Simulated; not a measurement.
**The self-interstitial B_i (4-fold void) in BP (F-43m) at charge 0**

One charge state (0) of a self-interstitial in BP (F-43m), run in a cell of 54 host atoms with 1 B put in.

Calculated with an electronic-structure code; plane-wave PAW DFT, r2SCAN; relaxation and single points of a defect supercell.

### 1. The starting structure

The cell holds 55 atoms: 28 B and 27 P. Cell: a = 9.623 Å, b = 9.623 Å, c = 9.623 Å, α = 60.0°, β = 60.0°, γ = 60.0°. It derives from BP (space group F-43m). Nearest the centre at fractional (0.750, 0.083, 0.750): B55 at 0.00 Å, B41 at 1.96 Å, B5 at 1.96 Å, B37 at 1.96 Å, B47 at 1.96 Å, P52 at 2.27 Å, P36 at 2.27 Å, P54 at 2.27 Å.

Structure file:

```xyz
55
Lattice="0.0000 6.8046 6.8046 6.8046 0.0000 6.8046 6.8046 6.8046 0.0000" Properties=species:S:1:pos:R:3 pbc="T T T"
B     0.0000    0.0000    0.0000
P     3.4023    3.4023    3.4023
B     2.2682    2.2682    0.0000
P     5.6705    5.6705    3.4023
B     4.5364    4.5364    0.0000
P     7.9386    7.9386    3.4023
B     2.2682    0.0000    2.2682
P     5.6705    3.4023    5.6705
B     4.5364    2.2682    2.2682
P     7.9386    5.6705    5.6705
B     6.8046    4.5364    2.2682
P    10.2068    7.9386    5.6705
B     4.5364    0.0000    4.5364
P     7.9386    3.4023    7.9386
B     6.8046    2.2682    4.5364
P    10.2068    5.6705    7.9386
B     9.0727    4.5364    4.5364
P    12.4750    7.9386    7.9386
B     0.0000    2.2682    2.2682
P     3.4023    5.6705    5.6705
B     2.2682    4.5364    2.2682
P     5.6705    7.9386    5.6705
B     4.5364    6.8046    2.2682
P     7.9386   10.2068    5.6705
B     2.2682    2.2682    4.5364
P     5.6705    5.6705    7.9386
B     4.5364    4.5364    4.5364
P     7.9386    7.9386    7.9386
B     6.8046    6.8046    4.5364
P    10.2068   10.2068    7.9386
B     4.5364    2.2682    6.8046
P     7.9386    5.6705   10.2068
B     6.8046    4.5364    6.8046
P    10.2068    7.9386   10.2068
B     9.0727    6.8046    6.8046
P    12.4750   10.2068   10.2068
B     0.0000    4.5364    4.5364
P     3.4023    7.9386    7.9386
B     2.2682    6.8046    4.5364
P     5.6705   10.2068    7.9386
B     4.5364    9.0727    4.5364
P     7.9386   12.4750    7.9386
B     2.2682    4.5364    6.8046
P     5.6705    7.9386   10.2068
B     4.5364    6.8046    6.8046
P     7.9386   10.2068   10.2068
B     6.8046    9.0727    6.8046
P    10.2068   12.4750   10.2068
B     4.5364    4.5364    9.0727
P     7.9386    7.9386   12.4750
B     6.8046    6.8046    9.0727
P    10.2068   10.2068   12.4750
B     9.0727    9.0727    9.0727
P    12.4750   12.4750   12.4750
B     5.6705   10.2068    5.6705
```

Known beforehand: the electronic dielectric constant, 9.31, and the static one, 9.42, computed on the host (DFPT, PBEsol, on the r2SCAN cell), and a cell off the functional's own equilibrium shifts the ionic part.

The cell's shortest repeat is 9.6 Å.

The run is spin-polarised, with the moment locked to 1 μB.

### 2. Relaxation, r2SCAN

Each atom starts 0.05 Å or so off its site in a random direction: a symmetric start keeps its symmetry, and would miss off-centre moves and Jahn–Teller distortions. Forces are taken on a 2×2×2 shifted mesh. The electron count is odd, so at least one spin is unpaired; this run locks the moment at 1 μB.

q0_M1.relax/input.yaml

```yaml
crystal:
  lattice:
    - [0.0, 2.26818541, 2.26818541]
    - [2.26818541, 0.0, 2.26818541]
    - [2.26818541, 2.26818541, 0.0]
  atoms:
    - { symbol: B, position: [0.0, 0.0, 0.0] }
    - { symbol: P, position: [0.75, 0.75, 0.75] }
  supercell: [3, 3, 3]
  defects: [{ interstitial: { symbol: B, position: [0.75, 0.083333, 0.75] } }]
basis:
  ecutwfc: 500
  xc_grid: 2
hamiltonian:
  xc: r2scan
  pseudopotentials: { kind: paw, paw: { folder: soft_1 } }
kpoints:
  mp_grid: { grid: [2, 2, 2], shift: [0.5, 0.5, 0.5] }
magnetization:
  spin_polarized: true
  initial_magnetization: 1
  spin_locking: { lock_magnetization: hard }
scf:
  occupations: { method: fixed }
  max_iter: 100
output:
  forces: true
  charged_corrections: { epsilon: 9.31, static_epsilon: 9.42 }
relax:
  f_tol: 0.02
  max_steps: 80
  random_displacement: { amplitude: 0.05, seed: 4972 }
checkpoint:
  write: "../q0_M1.relax.run"
  compress: false
  write_wavefunctions: true
  write_every: 100000
```

The run is started by

```bash
dft run input.yaml --threads 4 --pin off --max-ram 7536MiB --backend cpu --events-out ev --progress --plain --runs-dir out
```

Numbers of over 12 decimals in the logs are rounded to 6 here.

Log:

```text
[... repeated set-up lines and file paths are left out, and long positions are rounded to six places ...]
Warning: This run holds its total moment fixed (magnetization.spin_locking.lock_magnetization: hard) and mixes its density by anderson or broyden (scf.mixing.algorithm, typed or taken by auto). [...]
Engine: dft, x86_64-unknown-linux-gnu
Pseudopotentials: kind: paw
Pseudopotential: B, paw, valence charge 3, recommended cutoff 500 eV (meta_gga), soft_1/B.paw
Pseudopotential: P, paw, valence charge 5, recommended cutoff 500 eV (meta_gga), soft_1/P.paw
Functional definition: r2SCAN
  parameter k0 = 0.174
  parameter k1 = 0.065
  parameter a1 = 4.9479
  exchange = r2scan_x(k0 = k0, k1 = k1, a1 = a1)
  correlation = r2scan_c
Crystal: 55 atoms, lattice volume = 630.129 Å³
Basis set: ecut = 500 eV, 16049 PW (Γ), exchange–correlation on 144×144×144 points (8 copies of the dense FFT grid, shifted against one another)
Bands: 165, of which v1, the nominal top of the filled ones, is band 110 counted from 1 (109 counted from 0)
Symmetry: 1 space group operations
k-points: 4 of 8 (time reversal used)
Non-local potential: B, projectors of the file, l = 0: 2, l = 1: 2, l = 2: 1
Non-local potential: P, projectors of the file, l = 0: 2, l = 1: 2, l = 2: 1
PAW form: soft (Blöchl's): semilocal exchange-correlation on the pseudo side does not see the compensation charge
PAW frozen core: B, regenerated for the run's functional (the file was generated under x = pbe(κ = 0.804, μ = 0.219515), c = pbe(β = 0.066725))
PAW frozen core: P, regenerated for the run's functional (the file was generated under x = pbe(κ = 0.804, μ = 0.219515), c = pbe(β = 0.066725))
PAW one-centre angular grid: B, 302 points (default); XC on 223 of its mesh's 2233 points in the sphere
PAW one-centre angular grid: P, 302 points (default); XC on 160 Gauss nodes
Initial density: superposition of atomic densities (chi_scale 0.1, normalization cell)
Starting moments: Σ|m| = 1 μB on 55 of 55 sites
Initial wavefunctions: pseudopotential atomic-orbital guess
Functional: x = r2scan, c = r2scan; τ floored in thin density (d = 2e-4 eV/Å³)
SCF iter   1: F=—  HF=-24907.538366 eV  |F-HF|=—  |Δ(HF+E_count)|=         —  Δρ=4.23e-2 (↑4.20e-2 ↓4.23e-2)  dr2=4.83e1  dr2_τ=1.43e0  dr2_m=4.91e-3  M=1.000 μB ∫|m|=1.000 μB  β_m=1.20  ethr=3.10e-3  ⟨swp⟩=5.8  Hψ=4728  notcnv=0  defer=418
preconditioner: auto → Resta (q_TF=auto, 2.288 Å⁻¹)  ε∞=4.5  [insulator: Δε(μ)=0.078 eV  Ē_g=11.670 eV  n_scr=136 (ndim 8)  ℏωp=21.9 eV  f_vac=0.000  ε∞_Penn≈4.5]
spin=Collinear: Resta preconditioning applied to the charge; magnetization (m = ρ↑ − ρ↓) channel mixes plain (no charge-response kernel on spin).
SCF iter   2: F=—  HF=-24901.095109 eV  |F-HF|=—  |Δ(HF+E_count)|=    6.44e0  Δρ=2.92e-2 (↑2.92e-2 ↓2.92e-2)  dr2=2.18e1  dr2_τ=4.61e-2  dr2_m=3.91e-4  M=1.000 μB ∫|m|=1.015 μB  β_m=1.20  ethr=3.10e-3  ⟨swp⟩=2.0  Hψ=2058  notcnv=0  defer=417  κ⁻¹=1.0e0(r=1)
SCF iter   3: F=—  HF=-24897.844357 eV  |F-HF|=—  |Δ(HF+E_count)|=    3.25e0  Δρ=1.03e-2 (↑1.03e-2 ↓1.03e-2)  dr2=2.45e0  dr2_τ=9.96e-3  dr2_m=2.65e-4  M=1.000 μB ∫|m|=1.044 μB  β_m=1.20  ethr=3.10e-3  ⟨swp⟩=2.0  Hψ=1850  notcnv=0  defer=413  κ⁻¹=6.5e-2(r=2)
SCF iter   4: F=—  HF=-24897.757760 eV  |F-HF|=—  |Δ(HF+E_count)|=   8.66e-2  Δρ=5.12e-3 (↑5.11e-3 ↓5.12e-3)  dr2=6.74e-1  dr2_τ=2.01e-3  dr2_m=1.64e-4  M=1.000 μB ∫|m|=1.036 μB  β_m=1.20  ethr=1.12e-3  ⟨swp⟩=3.0  Hψ=1650  notcnv=0  defer=427  κ⁻¹=6.8e-3(r=3)
SCF iter   5: F=—  HF=-24897.728036 eV  |F-HF|=—  |Δ(HF+E_count)|=   2.97e-2  Δρ=9.55e-4 (↑9.55e-4 ↓9.39e-4)  dr2=1.50e-2  dr2_τ=4.10e-4  dr2_m=8.55e-5  M=1.000 μB ∫|m|=1.028 μB  β_m=1.20  ethr=3.08e-4  ⟨swp⟩=3.0  Hψ=1848  notcnv=0  defer=428  κ⁻¹=1.1e-4(r=4)
SCF iter   6: F=—  HF=-24897.733207 eV  |F-HF|=—  |Δ(HF+E_count)|=   5.17e-3  Δρ=6.10e-4 (↑6.00e-4 ↓6.10e-4)  dr2=4.43e-3  dr2_τ=1.24e-4  dr2_m=1.09e-5  M=1.000 μB ∫|m|=1.031 μB  β_m=1.20  ethr=6.83e-6  ⟨swp⟩=3.0  Hψ=1951  notcnv=0  defer=428  κ⁻¹=4.1e-5(r=5)
SCF iter   7: F=—  HF=-24897.735012 eV  |F-HF|=—  |Δ(HF+E_count)|=   1.80e-3  Δρ=2.93e-4 (↑2.85e-4 ↓2.93e-4)  dr2=1.14e-3  dr2_τ=2.65e-5  dr2_m=6.03e-6  M=1.000 μB ∫|m|=1.031 μB  β_m=1.20  ethr=2.03e-6  ⟨swp⟩=3.0  Hψ=2077  notcnv=0  defer=428  κ⁻¹=2.1e-5(r=6)
SCF iter   8: F=—  HF=-24897.735794 eV  |F-HF|=—  |Δ(HF+E_count)|=   7.82e-4  Δρ=6.11e-5 (↑6.11e-5 ↓5.76e-5)  dr2=6.51e-5  dr2_τ=4.29e-7  dr2_m=1.59e-6  M=1.000 μB ∫|m|=1.030 μB  β_m=1.20  ethr=5.20e-7  ⟨swp⟩=2.0  Hψ=1805  notcnv=0  defer=428  κ⁻¹=2.8e-6(r=7)
SCF iter   9: F=—  HF=-24897.735816 eV  |F-HF|=—  |Δ(HF+E_count)|=   2.20e-5  Δρ=2.94e-5 (↑2.82e-5 ↓2.94e-5)  dr2=1.77e-5  dr2_τ=2.07e-7  dr2_m=1.33e-7  M=1.000 μB ∫|m|=1.030 μB  β_m=1.20  ethr=4.57e-9  ⟨swp⟩=5.9  Hψ=3984  notcnv=0  κ⁻¹=5.4e-7(r=8)
SCF iter  10: F=—  HF=-24897.735813 eV  |F-HF|=—  |Δ(HF+E_count)|=   2.86e-6  Δρ=1.12e-5 (↑9.47e-6 ↓1.12e-5)  dr2=1.54e-6  dr2_τ=7.09e-8  dr2_m=8.91e-8  M=1.000 μB ∫|m|=1.030 μB  β_m=1.20  ethr=4.57e-9  ⟨swp⟩=5.0  Hψ=3536  notcnv=0  κ⁻¹=1.2e-7(r=8)
SCF iter  11: F=-24897.735812 eV  HF=-24897.735813 eV  |F-HF|=3.50e-7  |Δ(HF+E_count)|=   3.19e-7  Δρ=5.47e-6 (↑4.91e-6 ↓5.47e-6)  dr2=4.25e-7  dr2_τ=2.73e-8  dr2_m=1.93e-8  M=1.000 μB ∫|m|=1.030 μB  ethr=7.03e-10  ⟨swp⟩=4.0  Hψ=3116  notcnv=0
SCF 1 converged in 11 iterations: F = -24897.735812 eV  dr2 = 4.25e-7
  greatest PAW one-centre occupation: 0.772 electrons in one spin orbital (limit 2), on the P atom at site 35 (counted from 0), in its partial waves of l = 0
relax step   1: F+E_penalty+E_count = -24897.73581225 eV  Δ(F+E_penalty+E_count) = +0.000e0 eV  max|allowed force component| = 2.102e0 eV/Å  Δτ_max = 0.0000 Å  (11 SCF iters, dr2 threshold 1.00e-5 eV, accepted)
[... the SCF cycles and remarks between the steps are left out from here to the last step ...]
relax step   2: F+E_penalty+E_count = -24899.14616057 eV  Δ(F+E_penalty+E_count) = -1.410e0 eV  max|allowed force component| = 1.127e0 eV/Å  Δτ_max = 0.0770 Å  (8 SCF iters, dr2 threshold 1.00e-4 eV, accepted)
relax step   3: F+E_penalty+E_count = -24899.63616388 eV  Δ(F+E_penalty+E_count) = -4.900e-1 eV  max|allowed force component| = 4.905e-1 eV/Å  Δτ_max = 0.2000 Å  (8 SCF iters, dr2 threshold 7.94e-5 eV, accepted)
relax step   4: F+E_penalty+E_count = -24899.85702354 eV  Δ(F+E_penalty+E_count) = -2.209e-1 eV  max|allowed force component| = 7.757e-1 eV/Å  Δτ_max = 0.2000 Å  (9 SCF iters, dr2 threshold 4.55e-5 eV, accepted)
[...]
relax step  10: F+E_penalty+E_count = -24900.43706958 eV  Δ(F+E_penalty+E_count) = -1.411e-3 eV  max|allowed force component| = 2.492e-2 eV/Å  Δτ_max = 0.0118 Å  (8 SCF iters, dr2 threshold 9.73e-7 eV, accepted)
SCF iter   1: F=—  HF=-24900.437445 eV  |F-HF|=—  |Δ(HF+E_count)|=         —  Δρ=1.05e-4 (↑9.71e-5 ↓1.05e-4)  dr2=2.74e-4  dr2_τ=2.10e-5  dr2_m=2.12e-6  M=1.000 μB ∫|m|=1.091 μB  β_m=1.20  ethr=1.07e-6  ⟨swp⟩=5.0  Hψ=2645  notcnv=0  defer=427
SCF iter   2: F=—  HF=-24900.437436 eV  |F-HF|=—  |Δ(HF+E_count)|=   9.97e-6  Δρ=7.21e-5 (↑6.99e-5 ↓7.21e-5)  dr2=1.31e-4  dr2_τ=1.86e-7  dr2_m=1.50e-7  M=1.000 μB ∫|m|=1.091 μB  β_m=1.20  ethr=1.25e-7  ⟨swp⟩=2.0  Hψ=1734  notcnv=0  defer=426  κ⁻¹=1.0e0(r=1)
SCF iter   3: F=—  HF=-24900.437409 eV  |F-HF|=—  |Δ(HF+E_count)|=   2.68e-5  Δρ=2.70e-5 (↑2.70e-5 ↓2.68e-5)  dr2=1.52e-5  dr2_τ=2.91e-8  dr2_m=2.94e-8  M=1.000 μB ∫|m|=1.091 μB  β_m=1.20  ethr=5.98e-8  ⟨swp⟩=2.5  Hψ=1798  notcnv=0  defer=418  κ⁻¹=1.4e-1(r=2)
SCF iter   4: F=—  HF=-24900.437196 eV  |F-HF|=—  |Δ(HF+E_count)|=   2.13e-4  Δρ=9.67e-6 (↑8.72e-6 ↓9.67e-6)  dr2=1.65e-6  dr2_τ=3.47e-9  dr2_m=2.26e-8  M=1.000 μB ∫|m|=1.092 μB  β_m=1.20  ethr=6.92e-9  ⟨swp⟩=3.0  Hψ=1829  notcnv=0  defer=415  κ⁻¹=4.3e-3(r=3)
SCF iter   5: F=—  HF=-24900.437196 eV  |F-HF|=—  |Δ(HF+E_count)|=   2.40e-7  Δρ=3.68e-6 (↑3.68e-6 ↓3.11e-6)  dr2=1.93e-7  dr2_τ=7.74e-10  dr2_m=4.98e-9  M=1.000 μB ∫|m|=1.092 μB  β_m=1.20  ethr=7.54e-10  ⟨swp⟩=3.0  Hψ=1832  notcnv=0  defer=415  κ⁻¹=4.7e-4(r=4)
SCF iter   6: F=—  HF=-24900.437196 eV  |F-HF|=—  |Δ(HF+E_count)|=   5.71e-8  Δρ=1.80e-6 (↑1.80e-6 ↓1.53e-6)  dr2=4.92e-8  dr2_τ=1.74e-10  dr2_m=9.19e-10  M=1.000 μB ∫|m|=1.092 μB  β_m=1.20  ethr=4.57e-11  ⟨swp⟩=5.0  Hψ=3611  notcnv=0  κ⁻¹=2.5e-4(r=5)
SCF iter   7: F=—  HF=-24900.437196 eV  |F-HF|=—  |Δ(HF+E_count)|=   1.60e-8  Δρ=7.15e-7 (↑6.45e-7 ↓7.15e-7)  dr2=9.25e-9  dr2_τ=3.88e-11  dr2_m=2.43e-10  M=1.000 μB ∫|m|=1.092 μB  β_m=1.20  ethr=2.25e-11  ⟨swp⟩=4.6  Hψ=3124  notcnv=0  κ⁻¹=4.8e-5(r=6)
SCF iter   8: F=-24900.437196 eV  HF=-24900.437196 eV  |F-HF|=4.95e-10  |Δ(HF+E_count)|=   4.37e-9  Δρ=2.98e-7 (↑2.96e-7 ↓2.98e-7)  dr2=1.84e-9  dr2_τ=1.33e-11  dr2_m=3.37e-11  M=1.000 μB ∫|m|=1.092 μB  ethr=4.23e-12  ⟨swp⟩=4.0  Hψ=2749  notcnv=0
SCF 11 converged in 8 iterations: F = -24900.437196 eV  dr2 = 1.84e-9
relax step  11: F+E_penalty+E_count = -24900.43719619 eV  Δ(F+E_penalty+E_count) = -1.266e-4 eV  max|allowed force component| = 3.465e-3 eV/Å  Δτ_max = 0.0048 Å  (8 SCF iters, accepted)
NSCF: frozen V_eff on 4 k-points
the band table was solved once a step of the walk had ended and its energy, with any forces and stress, was formed, with the checks that follow a solve (7879 applications of the Hamiltonian). They found nothing against the state; [...]
iter 1 solved again at ethr=1.00e-12 eV; its pass at ethr=3.10e-3 eV (dr2=1.84e-9 eV) is discarded
SCF iter   1: F=—  HF=-24900.437196 eV  |F-HF|=—  |Δ(HF+E_count)|=         —  Δρ=2.98e-7 (↑2.96e-7 ↓2.98e-7)  dr2=1.83e-9  dr2_τ=1.33e-11  dr2_m=3.32e-11  M=1.000 μB ∫|m|=1.092 μB  β_m=1.20  ethr=1.00e-12  ⟨swp⟩=2.8  Hψ=4557  notcnv=0
SCF iter   2: F=-24900.437196 eV  HF=-24900.437196 eV  |F-HF|=3.60e-10  |Δ(HF+E_count)|=  4.18e-10  Δρ=2.21e-7 (↑2.17e-7 ↓2.21e-7)  dr2=1.00e-9  dr2_τ=4.21e-12  dr2_m=3.11e-12  M=1.000 μB ∫|m|=1.092 μB  ethr=1.00e-12  ⟨swp⟩=2.5  Hψ=2232  notcnv=0
SCF 12 converged in 2 iterations: F = -24900.437196 eV  dr2 = 1.00e-9
NSCF: frozen V_eff on 4 k-points
the band table was solved once a step of the walk had ended and its energy, with any forces and stress, was formed, with the checks that follow a solve (4843 applications of the Hamiltonian). They found nothing against the state; [...]
SCF converged after 2 iterations
Stability not checked: this state was not tested for a lower state beside it, because the mixer in use, unlike msr1, does not test its closes by its own steps (another_mixer; see scf.mixing.algorithm and scf.lower_state_search)
Magnetization: 1.0000 μB (110.0000 up, 109.0000 down)
Absolute magnetization: 1.0951 μB (∫|ρ↑−ρ↓|, with the PAW one-centre terms)
Spin contamination: 0.0058 ħ² per cell (⟨S²⟩ above its minimum at these occupations)
Per-site moments (μB) at R_I (Å): [(0.0041112, 0.796558), (0.00497363, 0.808093), (0.00173828, 0.804691), [... 52 left out ...]
Free energy (F): -24900.437196 eV
Harris-Foulkes:  -24900.437196 eV  (|F-HF|=3.60e-10)
Internal energy: -24900.437196 eV  (E = F + TS)
E sigma→0 (E₀):  -24900.437196 eV
Fermi energy:    10.438225 (↑ 10.601405, ↓ 9.938946) eV
--- Per-component energies (eV) ---
  E_band       = 544.224206
  E_kinetic    = 3320.077541
  E_local      = -1659.767667  (includes V_loc(G=0)·N_el)
  E_nonlocal   = 1056.817654
  E_hartree    = 480.095908
  E_xc         = -2776.142094
  E_vxc        = -2990.383395  (∫ρ·V_xc dr)
  E_paw        = -17511.409980  (= ΣΔE_a)
  E_vpaw       = -278.765213  (= ΣTr[D̂ρ^β])
  E_aug_tail   = 0.000008  (compensation charges beyond the density's cutoff)
  E_vtau       = 136.053462  (kinetic-family band-sum trace: ∫τ·v_τ [+ j·A + Jᵃ·Aᵃ] dr)
  E_ewald      = -7807.139443
  E_core_change = -2.969123  (= ΣΔE_core)
  E_smearing   = -0.000000  (= −TS)
  E_closure    = 0.000000  (closes the sum)
  Σ components = -24900.437196   (vs F -24900.437196, Δ=0.00e0)
--- Forces (eV/Å), atoms counted from 1 ---
  atom   1  B      0.00054652     0.00070788     0.00057821
  atom   2  P      0.00003163    -0.00056818     0.00019843
  [... 2 atoms left out ...]
  atom   5  B     -0.00167290    -0.00054895    -0.00072307
  [... 16 atoms left out ...]
  atom  22  P     -0.00055229     0.00004201    -0.00025621
  [... 1 atom left out ...]
  atom  24  P      0.00303253    -0.00269468    -0.00193371
  [... 11 atoms left out ...]
  atom  36  P     -0.00081559     0.00052317     0.00188488
  atom  37  B     -0.00088772    -0.00020697    -0.00077026
  [... 3 atoms left out ...]
  atom  41  B     -0.00044983    -0.00109461    -0.00021470
  [... 5 atoms left out ...]
  atom  47  B      0.00004597     0.00040508     0.00089334
  [... 4 atoms left out ...]
  atom  52  P      0.00222587     0.00052424    -0.00042478
  [... 1 atom left out ...]
  atom  54  P     -0.00042570     0.00344170    -0.00060797
  atom  55  B      0.00034226     0.00029195     0.00057163
  max |Σ_I F_I| component: 5.18e-3 eV/Å
--- Band table (eV; the first three rows and the last of 8) ---
  k-point 0 ↑: bands = ["-7.1622", "-6.1586", "-5.5089", "-5.2851", [... 157 left out ...] "15.7572", "16.5319", "16.6610", "16.6611"]
  k-point 1 ↑: bands = ["-6.9666", "-6.3306", "-5.9189", "-5.6019", [... 157 left out ...] "15.7836", "15.8404", "15.8780", "15.9530"]
  [... further k-points left out ...]
--- Relaxed structure (11 steps of the walk, 10 accepted, 0 SCFs on fresh bases) ---
  F+E_penalty+E_count = -24900.43719619 eV   max|allowed force component| = 3.465e-3 eV/Å
  atoms:
    - { symbol: B, position: [0.002561, -0.001415, 0.003327] }
    - { symbol: P, position: [0.249369, 0.248911, 0.250128] }
    [... 2 atoms left out ...]
    - { symbol: B, position: [-0.007402, -0.001760, 0.666111] }
    [... 16 atoms left out ...]
    - { symbol: P, position: [0.580646, 0.247797, 0.581412] }
    [... 1 atom left out ...]
    - { symbol: P, position: [0.581322, 0.254786, 0.922667] }
    [... 11 atoms left out ...]
    - { symbol: P, position: [0.580640, 0.913551, 0.915670] }
    - { symbol: B, position: [0.665340, -0.001763, -0.006633] }
    [... 3 atoms left out ...]
    - { symbol: B, position: [0.664702, -0.002406, 0.665466] }
    [... 5 atoms left out ...]
    - { symbol: B, position: [0.665329, 0.325492, 0.666099] }
    [... 4 atoms left out ...]
    - { symbol: P, position: [0.914907, 0.913550, 0.581404] }
    [... 1 atom left out ...]
    - { symbol: P, position: [0.921883, 0.914187, 0.922649] }
    - { symbol: B, position: [0.789516, 0.122463, 0.790282] }
```

The job ended after 8.4 min (4 threads of Intel Xeon Platinum 8375C at 2.90GHz (Ice Lake), shared host; peak memory 3.6 GiB; 30 min of CPU time).

Relaxation path:

| step | energy less that of the first step (eV) | largest force component (eV/Å) |
| --- | --- | --- |
| 1 | 0.0000 | 2.1019 |
| 2 | -1.4103 | 1.1274 |
| 3 | -1.9004 | 0.4905 |
| 4 | -2.1212 | 0.7757 |
| 5 | -2.3866 | 0.6629 |
| 6 | -2.6329 | 0.4002 |
| 7 | -2.6119 | 0.5884 |
| 8 | -2.6930 | 0.2187 |
| 9 | -2.6998 | 0.0826 |
| 10 | -2.7013 | 0.0249 |
| 11 | -2.7014 | 0.0035 |

Relaxation step 7 was tried and not accepted.

The atoms that moved most (Å, from the sites as typed, ahead of the random displacement, the mean shift of all atoms taken out):

| atom | dx | dy | dz | length |
| --- | --- | --- | --- | --- |
| B55 | 0.537 | 0.537 | 0.537 | 0.930 |
| B47 | -0.061 | -0.019 | -0.061 | 0.088 |
| B37 | -0.061 | -0.060 | -0.019 | 0.088 |
| B5 | -0.019 | -0.060 | -0.061 | 0.088 |
| P24 | 0.070 | 0.021 | 0.021 | 0.076 |
| P40 | 0.021 | 0.021 | 0.070 | 0.076 |
| P54 | 0.020 | 0.070 | 0.020 | 0.076 |
| P22 | -0.031 | -0.038 | -0.031 | 0.058 |

The largest force component ends at 0.0035 eV/Å, within the tolerance of 0.02 eV/Å. The energy fell by 2.70 eV, counted from the randomly displaced start.

Neighbours of B55 at the end:

| atom | distance (Å) |
| --- | --- |
| B47 | 1.853 |
| B5 | 1.853 |
| B37 | 1.853 |
| P24 | 1.943 |
| P40 | 1.944 |
| P54 | 1.944 |
| B41 | 2.943 |
| P22 | 2.954 |
| P36 | 2.954 |
| P52 | 2.954 |
| P42 | 2.978 |

[end of part 1 of 2]

[Logs are printed without paths, hosts, clocks, repeated set-up lines and the standing remarks that a program may print on its own settings, such as how far it seeks lower states.]

[Hosts, paths, dates, database ids (printed as entryN), source tags and the programs' standing remarks are cut or masked in the printed files.]

[A defect's name tells the site on which it was built; relaxed atoms can leave that site.]

[For some hosts the program warned that the k-mesh of the response run may be too coarse for force constants and the static dielectric constant; such warnings are not shown here.]
